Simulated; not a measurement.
**Bands by layer and vacuum level of the (111) face of fcc Sr (6-atom slab)**

Wanted: the bands by layer, the work function or ionisation potential, and valence spectra of the (111) face of fcc Sr (6-atom slab).

Main program and level: unnamed code; DFT, PBEsol, plane-wave PAW, default files, scalar-relativistic.

This is a report of a sequence of runs, with most program output left out.

## Step 1: Set-up

The cell holds 6 atoms: 6 Sr. Cell: a = 4.303 Å, b = 4.303 Å, c = 30.565 Å, α = 90.0°, β = 90.0°, γ = 60.0°. It derives from Sr. How the cell was made: stoichiometric; both faces alike. Regions: L1, 1 atom (1 Sr); L2, 1 atom (1 Sr); L3, 1 atom (1 Sr); rest, 3 atoms (3 Sr). Vacuum lies along c.

## Step 2: Relaxation

The cut or typed positions aren't at rest, and spectra shift with geometry, so the relaxation comes first. 2 atoms are held to stand for the bulk.

input.yaml reads:

```yaml
crystal:
  lattice:
    - [4.3025326315, 0.0, 0.0]
    - [2.1512663157, 3.7261025595, 0.0]
    - [0.0, 0.0, 30.5650159147]
  atoms:
    - { symbol: Sr, position: [0.0, 0.0, 0.78733857] }
    - { symbol: Sr, position: [0.333333333, 0.333333333, 0.672403142] }
    - { symbol: Sr, position: [0.666666667, 0.666666667, 0.557467714] }
    - { symbol: Sr, position: [1.0, 0.0, 0.442532286] }
    - { symbol: Sr, position: [0.333333333, 0.333333333, 0.327596858] }
    - { symbol: Sr, position: [0.666666667, 0.666666667, 0.21266143] }
kpoints:
  mp_grid: { grid: [12, 12, 1] }
scf:
  occupations: { method: fermi_dirac, width: 0.05 }
  n_extra_bands: 8
hamiltonian:
  xc: pbesol
  pseudopotentials: { kind: paw }
output:
  forces: true
  write_potential: true
  volumetric_format: []
relax:
  f_tol: 0.03
  max_steps: 45
  constraints: [{ sites: [2, 3] }]
```

Launch:

```sh
$ dft run input.yaml --threads 4 --pin off --max-ram 10240MiB --backend cpu --events-out ev --progress --plain --runs-dir out
```

Run time: 11 s. Hardware: 4 threads of AMD EPYC 9R14 (Zen 4), shared host; peak memory 1 GiB; 44 s of CPU time.

Step by step:

```
step  energy less that of the first step (eV)  largest force component (eV/Å)
   1                                   0.0000                          0.1486
   2                                  -0.0289                          0.1036
   3                                  -0.0472                          0.0452
   4                                  -0.0482                          0.0215
```

The run keeps the 12 symmetry operations that it works with, so distortions that break them were not tested.

The atoms that moved most (Å):

```csv
atom,dx,dy,dz,length
Sr6,0.000,0.000,0.365,0.365
Sr1,0.000,0.000,-0.365,0.365
Sr2,0.000,0.000,-0.159,0.159
Sr5,0.000,0.000,0.159,0.159
```

The relaxed structure:

```xyz
6
Lattice="4.3025 0.0000 0.0000 2.1513 3.7261 0.0000 0.0000 0.0000 30.5650" Properties=species:S:1:pos:R:3
Sr    0.0000    0.0000   23.7004
Sr    2.1513    1.2420   20.3927
Sr    4.3025    2.4841   17.0390
Sr    4.3025    0.0000   13.5260
Sr    2.1513    1.2420   10.1723
Sr    4.3025    2.4841    6.8646
```

Numbers from this step:

* free energy: -20952.5226 eV
* energy at zero smearing: -20952.4916 eV
* smearing term TS: 0.06197 eV
* Fermi energy: 2.607 eV
* symmetry operations: 12
* work function, upper face: 2.595 eV
* work function, lower face: 2.595 eV

The relaxation ends 8.0 meV an atom lower, with a largest force component of 0.022 eV/Å on the free atoms.

## Step 3: Layer-resolved bands, DOS and potential

The main run: bands along the zone's path, each state's share in the top and middle regions, the DOS and the planar potential.

input.yaml reads:

```yaml
crystal:
  lattice:
    - [4.3025326315, 0.0, 0.0]
    - [2.1512663157, 3.7261025595, 0.0]
    - [0.0, 0.0, 30.5650159147]
  atoms:
    - { symbol: Sr, position: [0.0, 0.0, 0.7754091339] }
    - { symbol: Sr, position: [0.3333333333, 0.3333333333, 0.6671922883] }
    - { symbol: Sr, position: [0.6666666667, 0.6666666667, 0.557467714] }
    - { symbol: Sr, position: [1.0, 0.0, 0.442532286] }
    - { symbol: Sr, position: [0.3333333333, 0.3333333333, 0.3328077117] }
    - { symbol: Sr, position: [0.6666666667, 0.6666666667, 0.2245908661] }
kpoints:
  mp_grid: { grid: [12, 12, 1] }
scf:
  occupations: { method: fermi_dirac, width: 0.05 }
  n_extra_bands: 18
hamiltonian:
  xc: pbesol
  pseudopotentials: { kind: paw }
output:
  forces: true
  write_potential: true
  volumetric_format: []
  efg: { contact_densities: true }
  dos:
    projected: true
    de: 0.05
    e_range: [-30, 12]
    method: { smearing: { sigma: 0.15, scheme: gaussian } }
  eigenstates:
    kpoints:
      - [-0.33333333, 0.33333333, 0.0]
      - [-0.36666667, 0.31666667, 0.0]
      - [-0.4, 0.3, 0.0]
      - [-0.43333333, 0.28333333, 0.0]
      - [-0.46666667, 0.26666667, 0.0]
      - [0.5, 0.25, 0.0]
      # [... 40 more points ...]
      - [-0.36666667, 0.26666667, 0.0]
      - [-0.35, 0.3, 0.0]
    e_range: [-8.0, 4.0]
    unfold:
      supercell_matrix: [[1, 0, 0], [0, 1, 0], [0, 0, 1]]
      layers:
        axis: 3
        edges: [0.093722, 0.278699, 0.445891, 0.554109, 0.7213, 0.906277]
```

Elapsed: 14 s, on 4 threads; peak memory 1.3 GiB.

Numbers from this step:

```
zero of energy                                 : Fermi level
share of occupied states in no projected shell : 0.0554 of the occupied states in the window
DOS at the Fermi level                         : 7.918 states/eV/cell
```

A(k,E), total over k along the path and E. Zero: Fermi level.

Ten even steps from '0' (0.0 eV⁻¹) to '9' (17.6 eV⁻¹), each cell a mean:
```
000113333579998533344444321000
001222223432123432111111222100
333222343211111234322222222333
555445432111111122454322234555
555542222222222222223444444444
653211100000000000011221112357
122111110000000001111123344321
001111110100000111111122221000
000111100111111110111210000000
000011111000000011111000000000
000000111111111111110000000000
000000011111111111000000000000
000000000111111100000000000000
000000000000000000000000000000
000000000000000000000000000000
000000000000000000000000000000
000000000000000000000000000000
000000000000000000000000000000
000000000000000000000000000000
000000000000000000000000000000
000000000000000000000000000000
000000000000000000000000000000
```
Columns: k along the path (Å⁻¹) from 0 to 2.30; rows upwards: E (eV) from -7.7 to 2.34.

A(k,E), top over k along the path and E. Zero: Fermi level.

Ten even steps from '0' (0.00 eV⁻¹) to '9' (3.19 eV⁻¹), each cell a mean:
```
000125433579998533455555421000
012331123532123442111111233110
543112343211111234322222222355
665445532211111123454444455666
445642222333333322223444444344
542111100000000000012211112345
111111100000000000111123333211
001111110000000001111122110000
000011111100000110111100000000
000001111100000011111000000000
000000111111111111100000000000
000000001111111111000000000000
000000000011111100000000000000
000000000000000000000000000000
000000000000000000000000000000
000000000000000000000000000000
000000000000000000000000000000
000000000000000000000000000000
000000000000000000000000000000
000000000000000000000000000000
000000000000000000000000000000
000000000000000000000000000000
```
Columns: k along the path (Å⁻¹) from 0 to 2.30; rows upwards: E (eV) from -7.7 to 2.34.

A(k,E), middle over k along the path and E. Zero: Fermi level.

Ten even steps from '_' (0.00 eV⁻¹) to '@' (2.17 eV⁻¹), each cell a mean:
```
______......::----++##@@@@@@%%++------------------..________
______..::--::::====--::....--====::::::........::::::..____
::::==++==--==++==::::......::::--++==--------------------::
##**++++****++--::..............::::==++++==--::----++****##
******++==--::::..................::::--==++++++++++++++****
%%**==--::....________________________..::::::::::::--==##@@
..::::..........__________________........::--======++++--..
____::::..__..........______..............::--------::______
______..::..____..................____..::::..______________
________....::..______......______....::::__________________
__________......::..__________..........____________________
______________........::::::::........______________________
________________..................__________________________
________________________....________________________________
____________________________________________________________
____________________________________________________________
____________________________________________________________
____________________________________________________________
____________________________________________________________
____________________________________________________________
____________________________________________________________
____________________________________________________________
```
Columns: k along the path (Å⁻¹) from 0 to 2.30; rows upwards: E (eV) from -7.7 to 2.34.

Peaks of A(k,E) at the labelled points: for each region the eleven nearest the zero at most, each over 6 % of that point's highest, and the highest may be left out; weight and spread sum the levels within three half widths or 0.3 eV, so near peaks share levels. Peaks of the spectral function, the first 40 of 72 rows:

```csv
point,weight on,E (eV),A (1/eV),weight near the peak,rms spread of levels (eV)
K,total,-0.2,15.99,9,0.138
K,total,0.08,13.65,10,0.195
K,total,0.32,9.866,6,0.169
K,total,0.54,7.4,6,0.217
K,total,0.86,11.12,5,0.11
K,total,0.94,10.94,7,0.188
K,total,1.2,7.899,4,0.126
K,top,-0.2,2.083,1.206,0.141
K,top,0.08,1.934,1.282,0.189
K,top,0.32,1.357,0.902,0.188
K,top,0.68,1.596,1.391,0.167
K,top,0.96,2.94,1.916,0.187
K,top,1.2,2.758,1.412,0.125
K,middle,-0.22,2.374,1.138,0.147
K,middle,0.08,3.316,1.592,0.159
K,middle,0.84,2.282,0.938,0.097
Γ,total,-3.4,3.953,2,0.112
Γ,total,-2.96,3.594,1,0
Γ,total,-2.44,3.483,1,0
Γ,total,-1.82,3.479,1,0
Γ,total,-1.32,3.412,1,0
Γ,total,0.26,5.016,3,0.166
Γ,total,0.54,4.094,2,0.133
Γ,total,1.04,3.877,1,0
Γ,total,1.44,4.098,1,0
Γ,total,2.12,19.54,12,0.115
Γ,total,2.28,22.34,12,0.115
Γ,top,-3.38,0.701,0.265,0.1
Γ,top,-2.96,0.874,0.251,0
Γ,top,-2.44,0.807,0.235,0
Γ,top,-1.82,0.632,0.183,0
Γ,top,-1.32,0.362,0.098,0
Γ,top,0.28,1.6,0.827,0.148
Γ,top,0.54,0.889,0.564,0.127
Γ,top,1.04,0.76,0.194,0
Γ,top,1.44,0.76,0.181,0
Γ,top,2.12,4.623,2.077,0.094
Γ,middle,-3.62,0.806,0.261,0.055
Γ,middle,-2.96,0.837,0.251,0
Γ,middle,-2.44,0.293,0.075,0
```

The DOS has structure finer than the step of the table below, so its rows give means over 1 eV, whole bins alone (the curve runs from -20.9 to 2.08 eV). Peaks (eV: height): total -18.5: 70.5, 0.6: 18.1; Sr 4d* 0.6: 17.6; Sr 5s -1.8: 3.45, -0.8: 4.44; Sr 5p -2.3: 0.0366, -1.8: 0.0483, -1.3: 0.0459; Sr 4p -18.5: 70.3.

* holds the states left over by the projection beside any projected weight of its own. The DOS by E, zero at the Fermi level; means over each step; values in states/eV/cell:

```csv
E (eV),total,Sr 4d*,Sr 5s,Sr 5p,Sr 4p
-20,0,0,0,0,0
-19,23.1,0,0.0663,0,23.1
-18,12.9,0,0.0276,0,12.8
-17,0,0,0,0,0
-16,0,0,0,0,0
-15,0,0,0,0,0
-14,0,0,0,0,0
-13,0,0,0,0,0
-12,0,0,0,0,0
-11,0,0,0,0,0
-10,0,0,0,0,0
-9,0,0,0,0,0
-8,0,0,0,0,0
-7,0,0,0,0,0
-6,0,0,0,0,0
-5,0,0,0,0,0
-4,0.0718,9.5e-5,0.0715,2.5e-4,0
-3,1.32,0.00881,1.29,0.0141,0
-2,2.77,0.102,2.63,0.0365,0
-1,5.12,0.951,4.14,0.0318,0
0,9.20,7.64,1.56,0.00597,0
1,12.6,12.3,0.211,0.00253,0
```

Simulated valence spectra by photon energy, shown to 13 eV, since a deeper line would dwarf them at some energies; the 100 % can be that line's tail at the edge; this run's widths, added to any smearing of the DOS itself: Gaussian 0.45 eV, Lorentzian 0.2 eV plus 0.03 an eV of depth. Table of intensity by binding energy, zero at the Fermi level; values in % of the maximum within 13 eV:

| binding energy (eV) | 21.2 eV | 150 eV | 1486.7 eV | 8047.8 eV |
| --- | --- | --- | --- | --- |
| -1 | 2.58 | 3.46 | 4.84 | 3.54 |
| 0 | 78.7 | 73.2 | 63.3 | 35.0 |
| 1 | 42.7 | 66.7 | 87.6 | 99.6 |
| 2 | 7.76 | 28.4 | 48.2 | 65.3 |
| 3 | 1.93 | 13.0 | 24.9 | 33.8 |
| 4 | 0.491 | 2.90 | 6.58 | 6.27 |
| 5 | 0.249 | 1.97 | 5.11 | 3.65 |
| 6 | 0.160 | 1.97 | 5.45 | 3.59 |
| 7 | 0.112 | 2.17 | 6.20 | 3.94 |
| 8 | 0.0830 | 2.50 | 7.29 | 4.54 |
| 9 | 0.0641 | 2.98 | 8.79 | 5.42 |
| 10 | 0.0510 | 3.65 | 10.9 | 6.67 |
| 11 | 0.0416 | 4.63 | 13.9 | 8.48 |
| 12 | - | 6.09 | 18.3 | 11.2 |

Maxima picked by a test of local sharpness, so broad peaks and shoulders can be missing; peaks within 0.45 eV of a curve's cut are left out. Valence peaks, by row:

```csv
photon energy (eV),binding energy (eV),height (% of the maximum within 13 eV),main shell,its share (%)
21.2,0.25,100,Sr 4d*,98.72
150,18.65,1335,Sr 4p,99.96
150,0.3,100,Sr 4d*,77.63
1487,18.6,4056,Sr 4p,99.98
1487,0.55,100,Sr 5s,55.21
8048,18.6,2467,Sr 4p,99.94
8048,0.9,100,Sr 5s,95.58
```

From the Fermi level. The planar mean, electrostatic potential by z:

```csv
z (Å),"planar mean, electrostatic potential (eV)"
0,2.60
1,2.59
2,2.59
3,2.57
4,2.44
5,1.66
6,-2.26
7,-13.7
8,0.129
9,0.348
10,-13.2
11,-2.02
12,1.32
13,-6.78
14,-7.85
15,1.41
16,-0.345
17,-14.3
18,-0.881
19,1.09
20,-9.44
21,-5.16
22,1.34
23,-3.71
24,-11.5
25,0.251
26,2.16
27,2.53
28,2.59
29,2.59
30,2.60
```

Sums over each group's atoms; left-over states aren't shared out by site. Site centres, by row:

```
       group  element  shell  occupied states  centre of occupied part (eV)  centre up to the window's top (eV)
     layer 1       Sr     5s            1.569                        -1.569                                -1.4
     layer 1       Sr     4p            5.986                        -18.86                              -18.86
     layer 1       Sr     5p          0.01171                        -1.639                              -1.524
     layer 2       Sr     5s            1.575                        -1.678                              -1.563
     layer 2       Sr     4p            5.982                        -18.45                              -18.45
     layer 2       Sr     5p          0.01639                        -1.754                              -1.631
     layer 3       Sr     5s            1.569                        -1.657                              -1.538
     layer 3       Sr     4p            5.983                        -18.53                              -18.53
     layer 3       Sr     5p          0.01538                         -1.72                              -1.598
other layers       Sr     5s            4.713                        -1.635                              -1.499
other layers       Sr     4p            17.95                        -18.61                              -18.61
other layers       Sr     5p          0.04348                        -1.711                               -1.59
```

The spectra weight each projected shell by its atomic cross section (Dirac–Hartree–Slater) and angular factor, for unpolarised light with the analyser at 54.7° from the beam. Broadening, on top of any smearing of the DOS itself: a Gaussian of 0.45 eV and a Lorentzian of 0.2 eV plus 0.03 times the binding energy (full widths), Fermi edge at 300 K. Each atom is damped by exp[−depth/(λ cos θ)], θ = 30° from the normal, λ from the universal curve. Curves are cut 10 eV under the photon energy, above any shell that the free atom's threshold puts out of reach, or at the lower edge of the window: 11.2 eV at 21.2 eV, 20.9 eV at 150 eV, 20.9 eV at 1486.7 eV and 20.9 eV at 8047.8 eV. A star in tables and legends marks shells that hold the states left over by the projection (5.5 % of the filled ones), a stand-in for orbitals that the files don't project on. Dipole terms alone, which is rough above 3 keV; no background, satellites or final-state effects.

(Continued in part 2 of 2.)

[Logs are printed without paths, hosts, clocks, repeated set-up lines and the standing remarks that a program may print on its own settings, such as how far it seeks lower states.]

[Hosts, paths, dates, database ids (printed as entryN), source tags and the programs' standing remarks are cut or masked in the printed files.]

[Maps of the electrostatic potential energy from the program leave out the sawtooth potential of an applied field or a dipole correction, so their vacuum need not be flat; work functions include it.]
